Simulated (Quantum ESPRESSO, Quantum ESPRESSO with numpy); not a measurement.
# GaN under biaxial strain, [001] free, part 2 of 3

How do the gap, the valleys and the masses of GaN change in a film strained to its substrate, grown along [001]? The cell was relaxed beforehand at this level; its volume lies 4.1 % over that of the starting entry.

Quantum ESPRESSO 7.5; DFT PBE, spin-orbit coupling, plane waves, PseudoDojo fully relativistic norm-conserving pseudopotentials, table fr-pbe-0.4-standard.

So far, gap (eV): step 4 (band edges, strain +0 %) 1.74; step 6 (strain -0.005) 1.76; step 8 (strain 0.005) 1.70.

The database entry behind the starting cell differs from later determinations by our own check (about 0.3 % short, ideal inner coordinate), so it need not match the best structure at ambient conditions.

## Step 9: Cell, strain -1 %

The cell differs from the one that the last finished run ended in (a 3.236 → 3.188 Å, b 3.236 → 3.188 Å, c 5.233 → 5.269 Å).

The input, relax.in:

```
 &control
    calculation='relax',
    prefix='x',
    outdir='./tmp',
    pseudo_dir='./pseudo',
    tprnfor=.true.,
    tstress=.true.,
    forc_conv_thr=1.5d-04,
    etot_conv_thr=1.0d-06,
    nstep=40,
 /
 &system
    ibrav=0,
    nat=4,
    ntyp=2,
    ecutwfc=84.0,
    occupations='smearing',
    smearing='gaussian',
    degauss=0.001,
    noncolin=.true.,
    lspinorb=.true.,
 /
 &electrons
    conv_thr=1.0d-10,
    mixing_beta=0.7,
    electron_maxstep=100,
 /
 &ions
 /
ATOMIC_SPECIES
 Ga     69.7230  Ga.upf
 N      14.0070  N.upf
CELL_PARAMETERS angstrom
     3.187635823    0.000000000    0.000000000
    -1.593817911    2.760573601    0.000000000
     0.000000000    0.000000000    5.269324346
ATOMIC_POSITIONS crystal
 Ga     0.333333333   0.666666667  -0.000867547
 Ga     0.666666667   0.333333333   0.499132453
 N      0.333333333   0.666666667   0.375867547
 N      0.666666667   0.333333333   0.875867547
K_POINTS automatic
 9 9 4 0 0 0
```

Command:

```sh
$ OMP_NUM_THREADS=1 mpirun -n 4 pw.x -nk 4 -in relax.in > relax.out
```

The program printed:

```text
[banner, memory and clock lines left out]
Program PWSCF v.7.5

     Message from routine setup:
     using ibrav=0 with symmetry is DISCOURAGED, use correct ibrav instead

     G-vector sticks info

     bravais-lattice index     =            0
     lattice parameter (alat)  =       6.0238  a.u.
     unit-cell volume          =     312.9101 (a.u.)^3
     number of atoms/cell      =            4
     number of atomic types    =            2
[...]
(criteria: energy <  1.0E-06 Ry, force <  1.5E-04 Ry/Bohr)

     End of BFGS Geometry Optimization

     Final energy             =    -347.4728790754 Ry

     File ./tmp/x.bfgs deleted, as requested
Begin final coordinates

ATOMIC_POSITIONS (crystal)
[...]
N                0.3333333330        0.6666666670        0.3746812927
N                0.6666666670        0.3333333330        0.8746812927
End final coordinates

     XML data file, charge density, pseudopotentials, collected wavefunctions
[key lines of the parts left out:]
!    total energy              =    -347.47287908 Ry
the Fermi energy is    10.6582 ev
convergence has been achieved in   6 iterations
```

The job ended after 3.6 min (4 MPI ranks of Arm Neoverse V1, shared host; peak memory 0.19 GiB; 14 min of CPU time).

The steps of the relaxation:

```
step  energy less that of the first step (eV)  largest force (eV/Å)
   1                                   0.0000                0.1352
   2                                  -0.0012                0.0761
   3                                  -0.0017                0.0089
   4                                  -0.0017                0.0002
```

With a free strain of +0.47 %, built into this cell, the stress on the free axis is gone.

## Step 10: Band edges, strain -1 %

The input, bands.in:

```
 &control
  verbosity = 'high'
    calculation='bands',
    prefix='x',
    outdir='./tmp',
    pseudo_dir='./pseudo',
 /
 &system
  nbnd = 56
    ibrav=0,
    nat=4,
    ntyp=2,
    ecutwfc=84.0,
    occupations='smearing',
    smearing='gaussian',
    degauss=0.001,
    noncolin=.true.,
    lspinorb=.true.,
 /
 &electrons
  diago_full_acc = .true.
  diago_thr_init = 1.0d-9
    conv_thr=1.0d-10,
    mixing_beta=0.7,
    electron_maxstep=100,
 /
 ATOMIC_SPECIES
 Ga     69.7230  Ga.upf
 N      14.0070  N.upf
CELL_PARAMETERS angstrom
     3.187635823    0.000000000    0.000000000
    -1.593817911    2.760573601    0.000000000
     0.000000000    0.000000000    5.269324346
ATOMIC_POSITIONS crystal
 Ga     0.333333333   0.666666667   0.000318707
 Ga     0.666666667   0.333333333   0.500318707
 N      0.333333333   0.666666667   0.374681293
 N      0.666666667   0.333333333   0.874681293
K_POINTS crystal
 106
   0.000000000  0.000000000  0.000000000 1
   0.004058624 -0.002029312  0.000000000 1
   0.000000000  0.003514871  0.000000000 1
   0.000000000  0.000000000  0.006709112 1
   0.002869881  0.001050449  0.000000000 1
   0.002869881 -0.003920330  0.000000000 1
   0.002869881 -0.001434940  0.004744059 1
   0.002869881 -0.001434940 -0.004744059 1
      [... 98 more points cut here ...]
```

Command:

```sh
$ OMP_NUM_THREADS=1 mpirun -n 4 pw.x -nk 4 -in bands.in > bands.out
```

The program printed:

```text
[banner, memory and clock lines left out]
Program PWSCF v.7.5

     Atomic positions and unit cell read from directory:
     ./tmp/x.save/

     Message from routine setup:
     using ibrav=0 with symmetry is DISCOURAGED, use correct ibrav instead

     G-vector sticks info

     bravais-lattice index     =            0
     lattice parameter (alat)  =       6.0238  a.u.
     unit-cell volume          =     312.9101 (a.u.)^3
     number of atoms/cell      =            4
     number of atomic types    =            2
     number of electrons       =        36.00
[...]
k = 0.0041-0.0000 0.0000 (  4025 PWs)   bands (ev):

[...]
k = 0.0000 0.0041 0.0000 (  4027 PWs)   bands (ev):

[...]
k = 0.0000 0.0000 0.0041 (  4031 PWs)   bands (ev):

[...]
[... levels at further points cut ...]
          k = 0.0088-0.0088-0.0088 (  4023 PWs)   bands (ev):

[...]
19.3998  19.4009  20.2478  20.2494  20.4814  20.4815  20.8748  20.8787
    22.0268  22.0286  22.2108  22.2109  25.0664  25.0717  26.0812  26.0840

     XML data file, pseudopotentials, collected wavefunctions
```

Wall time 2.2 min (4 MPI ranks); peak memory 0.19 GiB.

Principal masses from central differences at 0.008 and 0.03 1/Å; none where several bands meet, where no mass tensor could be fitted or where the gap at the point is too small for a parabola; 0.04 and 0.08 1/Å away from Γ, extrapolated to zero step, since the plane-wave count jumps with k; none for the valence maximum, since another band lies close below it and the curvature changes within a few kT or between the two step lengths. Band extrema:

```
      band  point  k1  k2  k3  valleys in the zone  degeneracy  E - E_VBM (eV)  direct gap there (eV)  m1 (m_e)  m2 (m_e)  m3 (m_e)  DOS mass of one valley (m_e)  conductivity mass (m_e)  non-parabolicity (1/eV)
conduction      Γ   0   0   0                    1           2           1.784                  1.784     0.149      0.17      0.17                         0.162                    0.162                        -
   valence      Γ   0   0   0                    1           2               0                  1.784         -         -         -                             -                        -                        -
```

The gap is 1.784 eV, +48 meV against the first member of the series.

## Step 11: Cell, strain +1 %

The cell differs from the one that the last finished run ended in (a 3.188 → 3.252 Å, b 3.188 → 3.252 Å, c 5.269 → 5.221 Å).

relax.in, as its differences from that of step 9:

```diff
@@ -33,5 +33,5 @@
 CELL_PARAMETERS angstrom
-     3.187635823    0.000000000    0.000000000
-    -1.593817911    2.760573601    0.000000000
-     0.000000000    0.000000000    5.269324346
+     3.252032506    0.000000000    0.000000000
+    -1.626016253    2.816342764    0.000000000
+     0.000000000    0.000000000    5.221376649
 ATOMIC_POSITIONS crystal
```

Command:

```sh
$ OMP_NUM_THREADS=1 mpirun -n 4 pw.x -nk 4 -in relax.in > relax.out
```

The program printed:

```text
[banner, memory and clock lines left out]
Program PWSCF v.7.5

     Message from routine setup:
     using ibrav=0 with symmetry is DISCOURAGED, use correct ibrav instead

     G-vector sticks info

     bravais-lattice index     =            0
     lattice parameter (alat)  =       6.1455  a.u.
     unit-cell volume          =     322.7171 (a.u.)^3
     number of atoms/cell      =            4
     number of atomic types    =            2
[...]
(criteria: energy <  1.0E-06 Ry, force <  1.5E-04 Ry/Bohr)

     End of BFGS Geometry Optimization

     Final energy             =    -347.4729405694 Ry

     File ./tmp/x.bfgs deleted, as requested
Begin final coordinates

ATOMIC_POSITIONS (crystal)
[...]
N                0.3333333330        0.6666666670        0.3769669148
N                0.6666666670        0.3333333330        0.8769669148
End final coordinates

     XML data file, charge density, pseudopotentials, collected wavefunctions
[key lines of the parts left out:]
!    total energy              =    -347.47294057 Ry
the Fermi energy is    10.0167 ev
convergence has been achieved in   5 iterations
```

Wall time 3.7 min (4 MPI ranks); peak memory 0.2 GiB; 15 min of CPU time.

With a free strain of -0.45 %, built into this cell, the stress on the free axis is gone.

## Step 12: Band edges, strain +1 %

The input, bands.in:

```
 &control
  verbosity = 'high'
    calculation='bands',
    prefix='x',
    outdir='./tmp',
    pseudo_dir='./pseudo',
 /
 &system
  nbnd = 56
    ibrav=0,
    nat=4,
    ntyp=2,
    ecutwfc=84.0,
    occupations='smearing',
    smearing='gaussian',
    degauss=0.001,
    noncolin=.true.,
    lspinorb=.true.,
 /
 &electrons
  diago_full_acc = .true.
  diago_thr_init = 1.0d-9
    conv_thr=1.0d-10,
    mixing_beta=0.7,
    electron_maxstep=100,
 /
 ATOMIC_SPECIES
 Ga     69.7230  Ga.upf
 N      14.0070  N.upf
CELL_PARAMETERS angstrom
     3.252032506    0.000000000    0.000000000
    -1.626016253    2.816342764    0.000000000
     0.000000000    0.000000000    5.221376649
ATOMIC_POSITIONS crystal
 Ga     0.333333333   0.666666667  -0.001966915
 Ga     0.666666667   0.333333333   0.498033085
 N      0.333333333   0.666666667   0.376966915
 N      0.666666667   0.333333333   0.876966915
K_POINTS crystal
 106
   0.000000000  0.000000000  0.000000000 1
   0.004140616 -0.002070308  0.000000000 1
   0.000000000  0.003585879  0.000000000 1
   0.000000000  0.000000000  0.006648063 1
   0.002927858  0.001071670  0.000000000 1
   0.002927858 -0.003999528  0.000000000 1
   0.002927858 -0.001463929  0.004700891 1
   0.002927858 -0.001463929 -0.004700891 1
      [... 98 more points cut here ...]
```

Command:

```sh
$ OMP_NUM_THREADS=1 mpirun -n 4 pw.x -nk 4 -in bands.in > bands.out
```

The program printed:

```text
[banner, memory and clock lines left out]
Program PWSCF v.7.5

     Atomic positions and unit cell read from directory:
     ./tmp/x.save/

     Message from routine setup:
     using ibrav=0 with symmetry is DISCOURAGED, use correct ibrav instead

     G-vector sticks info

     bravais-lattice index     =            0
     lattice parameter (alat)  =       6.1455  a.u.
     unit-cell volume          =     322.7171 (a.u.)^3
     number of atoms/cell      =            4
     number of atomic types    =            2
     number of electrons       =        36.00
[...]
k = 0.0041 0.0000 0.0000 (  4175 PWs)   bands (ev):

[...]
k = 0.0000 0.0041 0.0000 (  4175 PWs)   bands (ev):

[...]
k = 0.0000 0.0000 0.0041 (  4175 PWs)   bands (ev):

[...]
[... levels at further points cut ...]
          k = 0.0090-0.0090-0.0090 (  4169 PWs)   bands (ev):

[...]
18.9619  18.9633  19.3592  19.3613  19.5668  19.5669  20.6273  20.6278
    21.1474  21.1495  21.3255  21.3256  24.1542  24.1583  25.2423  25.2450

     XML data file, pseudopotentials, collected wavefunctions
```

Wall time 2.2 min (4 MPI ranks); peak memory 0.19 GiB; 8.8 min of CPU time.

Principal masses from central differences at 0.008 and 0.03 1/Å; none where several bands meet, where no mass tensor could be fitted or where the gap at the point is too small for a parabola; 0.04 and 0.08 1/Å away from Γ, extrapolated to zero step, since the plane-wave count jumps with k; none for the valence maximum, since another band lies close below it and the curvature changes within a few kT or between the two step lengths. Band extrema:

```
      band  point  k1  k2  k3  valleys in the zone  degeneracy  E - E_VBM (eV)  direct gap there (eV)  m1 (m_e)  m2 (m_e)  m3 (m_e)  DOS mass of one valley (m_e)  conductivity mass (m_e)  non-parabolicity (1/eV)
conduction      Γ   0   0   0                    1           2           1.634                  1.634     0.142     0.153     0.153                         0.149                    0.149                        -
   valence      Γ   0   0   0                    1           2               0                  1.634         -         -         -                             -                        -                        -
```

The gap is 1.634 eV, -102 meV against the first member of the series.

## Step 13: The series

This step: DFT PBE, spin-orbit coupling, plane waves, PseudoDojo fully relativistic norm-conserving pseudopotentials, table fr-pbe-0.4-standard (Quantum ESPRESSO with numpy post-processing).

In-plane strain imposed, axis 001 free; members that ran out of time are missing. Series, by row:

```
imposed strain  strain of the first free axis  strain of the second free axis  pressure (GPa)  volume (Å³/atom)  gap (eV)  VBM  CBM  electron conductivity mass (m_e)  hole conductivity mass (m_e)  next valence level below the top (eV)
         -0.01                        0.00467                               -            2.78             11.59     1.784    Γ    Γ                             0.162                             -                                 0.0072
        -0.005                        0.00235                               -            1.37             11.68     1.761    Γ    Γ                             0.159                             -                                 0.0069
             0                        6.00e-5                               -            0.01             11.77     1.735    Γ    Γ                             0.156                             -                                      -
         0.005                       -0.00221                               -           -1.29             11.86       1.7    Γ    Γ                             0.153                             -                                 0.0057
          0.01                       -0.00448                               -           -2.55             11.96     1.634    Γ    Γ                             0.149                             -                                 0.0399
```

## Step 14: Cell, strain -2 %

A run of this session that gave no result, listed at the end.

This step: DFT PBE, spin-orbit coupling, plane waves, PseudoDojo fully relativistic norm-conserving pseudopotentials, table fr-pbe-0.4-standard (Quantum ESPRESSO 7.5).

The cell differs from the one that the last finished run ended in (a 3.252 → 3.155 Å, b 3.252 → 3.155 Å, c 5.221 → 5.292 Å).

relax.in, as its differences from that of step 11:

```diff
@@ -33,5 +33,5 @@
 CELL_PARAMETERS angstrom
-     3.252032506    0.000000000    0.000000000
-    -1.626016253    2.816342764    0.000000000
-     0.000000000    0.000000000    5.221376649
+     3.155437481    0.000000000    0.000000000
+    -1.577718740    2.732689019    0.000000000
+     0.000000000    0.000000000    5.291799144
 ATOMIC_POSITIONS crystal
```

Command:

```sh
$ OMP_NUM_THREADS=1 mpirun -n 4 pw.x -nk 4 -in relax.in > relax.out
```

The program printed:

```text
[banner, memory and clock lines left out]
Program PWSCF v.7.5

     Message from routine setup:
     using ibrav=0 with symmetry is DISCOURAGED, use correct ibrav instead

     G-vector sticks info

     bravais-lattice index     =            0
     lattice parameter (alat)  =       5.9629  a.u.
     unit-cell volume          =     307.9284 (a.u.)^3
     number of atoms/cell      =            4
     number of atomic types    =            2
     number of electrons       =        36.00
     number of Kohn-Sham states=           44
     kinetic-energy cutoff     =      84.0000  Ry
     charge density cutoff     =     336.0000  Ry
     scf convergence threshold =      1.0E-10
     mixing beta               =       0.7000
     number of iterations used =            8  plain     mixing
     energy convergence thresh.=      1.0E-06
     force convergence thresh. =      1.5E-04
     Exchange-correlation= PBE
                           (   1   4   3   4   0   0   0)
     nstep                     =           40

     Non magnetic calculation with spin-orbit

     celldm(1)=   5.962913  celldm(2)=   0.000000  celldm(3)=   0.000000
     celldm(4)=   0.000000  celldm(5)=   0.000000  celldm(6)=   0.000000

     crystal axes: (cart. coord. in units of alat)
               a(1) = (   1.000000   0.000000   0.000000 )
               a(2) = (  -0.500000   0.866025   0.000000 )
               a(3) = (   0.000000   0.000000   1.677041 )

     reciprocal axes: (cart. coord. in units 2 pi/alat)
               b(1) = (  1.000000  0.577350 -0.000000 )
               b(2) = (  0.000000  1.154701  0.000000 )
               b(3) = (  0.000000 -0.000000  0.596288 )

     PseudoPot. # 1 for Ga read from file:
     ./pseudo/Ga.upf
     Pseudo is Norm-conserving + core correction, Zval = 13.0
     Using radial grid of 1926 points, 10 beta functions with:
                l(1) =   0
                l(2) =   0
                l(3) =   1
[...]
PseudoPot. # 2 for N  read from file:
     ./pseudo/N.upf
     Pseudo is Norm-conserving + core correction, Zval =  5.0
     Using radial grid of 1058 points,  6 beta functions with:
[...]
l(5) =   1
                l(6) =   1

     atomic species   valence    mass     pseudopotential
     Ga               13.00    69.72300     Ga( 1.00)
     N                 5.00    14.00700     N ( 1.00)

     12 Sym. Ops. (no inversion) found ( 6 have fractional translation)

   Cartesian axes

     site n.     atom                  positions (alat units)
         1        Ga     tau(   1) = (  -0.0000000   0.5773503  -0.0014549  )
         2        Ga     tau(   2) = (   0.5000000   0.2886751   0.8370658  )
         3        N      tau(   3) = (  -0.0000000   0.5773503   0.6303454  )
[...]
total energy              =    -347.47013852 Ry
[...]
End of self-consistent calculation

[...]
k = 0.2222 0.5132-0.2981 (  3994 PWs)   bands (ev):

[...]
k = 0.3333 0.5774 0.0000 (  3999 PWs)   bands (ev):

[...]
k = 0.3333 0.5774 0.1491 (  3990 PWs)   bands (ev):

[...]
17.7186  17.7186  18.8509  18.8509

          k = 0.3333 0.5774-0.2981 (  3996 PWs)   bands (ev):

[...]
4.5719   4.5719   4.5801   4.5801   6.4661   6.4661   6.5152   6.5152
     9.0519   9.0519   9.0592   9.0592  16.8916  16.8916  16.9162  16.9162
    17.8378  17.8378  17.8693  17.8693

     the Fermi energy is    10.9828 ev

!    total energy              =    -347.47013852 Ry
     estimated scf accuracy    <          4.2E-12 Ry
     smearing contrib. (-TS)   =      -0.00000000 Ry
     internal energy E=F+TS    =    -347.47013852 Ry

     The total energy is F=E-TS. E is the sum of the following terms:
     one-electron contribution =    -105.24096834 Ry
     hartree contribution      =      87.42217973 Ry
     xc contribution           =     -96.25776384 Ry
     ewald contribution        =    -233.39358607 Ry

     convergence has been achieved in   7 iterations

     Forces acting on atoms (cartesian axes, Ry/au):

[...]
atom    3 type  2   force =     0.00000000    0.00000000   -0.00064551
     atom    4 type  2   force =     0.00000000   -0.00000000   -0.00064551

     Total force =     0.001291     Total SCF correction =     0.000003

     Computing stress (Cartesian axis) and pressure

          total   stress  (Ry/bohr**3)                   (kbar)     P=       58.46
[...]
-0.00000000   0.00059412   0.00000000           -0.00       87.40        0.00
   0.00000000   0.00000000   0.00000403            0.00        0.00        0.59

     Energy error            =      1.6E-04 Ry
     Gradient error          =      6.5E-04 Ry/Bohr

     number of scf cycles    =   3
     number of bfgs steps    =   2

     energy             old  =    -347.4699751222 Ry
     energy             new  =    -347.4701385183 Ry

     CASE: energy            _new < energy            _old

     new trust radius        =       0.0013990055 bohr
     new conv_thr            =            4.3E-12 Ry

ATOMIC_POSITIONS (crystal)
[...]
N                0.3333333330        0.6666666670        0.3734516711
N                0.6666666670        0.3333333330        0.8734516711

     Writing config-only to output data dir ./tmp/x.save/ :
     XML data file
     NEW-OLD atomic charge density approx. for the potential

     per-process dynamical memory:   108.6 Mb

     Self-consistent Calculation

     iteration #  1     ecut=    84.00 Ry     beta= 0.70
[...]
ethr =  1.00E-06,  avg # of iterations =  3.0

     Threshold (ethr) on eigenvalues was too large:
     Diagonalizing with lowered threshold

     Davidson diagonalization with overlap
     ethr =  6.90E-10,  avg # of iterations =  4.7

     total energy              =    -347.47014018 Ry
     estimated scf accuracy    <       0.00000046 Ry

     iteration #  2     ecut=    84.00 Ry     beta= 0.70
     Davidson diagonalization with overlap
```

Wall time 3.6 min (4 MPI ranks); peak memory 0.19 GiB.

The run was cut off at the time limit before the relaxation met all its tests.

(Part 2 of 3 ends here.)

[Launcher and loader lines and one remark on files are left out of these logs.]

[Logs are printed without paths, hosts, clocks, repeated set-up lines and the standing remarks that a program may print on its own settings, such as how far it seeks lower states.]

[Hosts, paths, dates, database ids (printed as entryN), source tags and the programs' standing remarks are cut or masked in the printed files.]
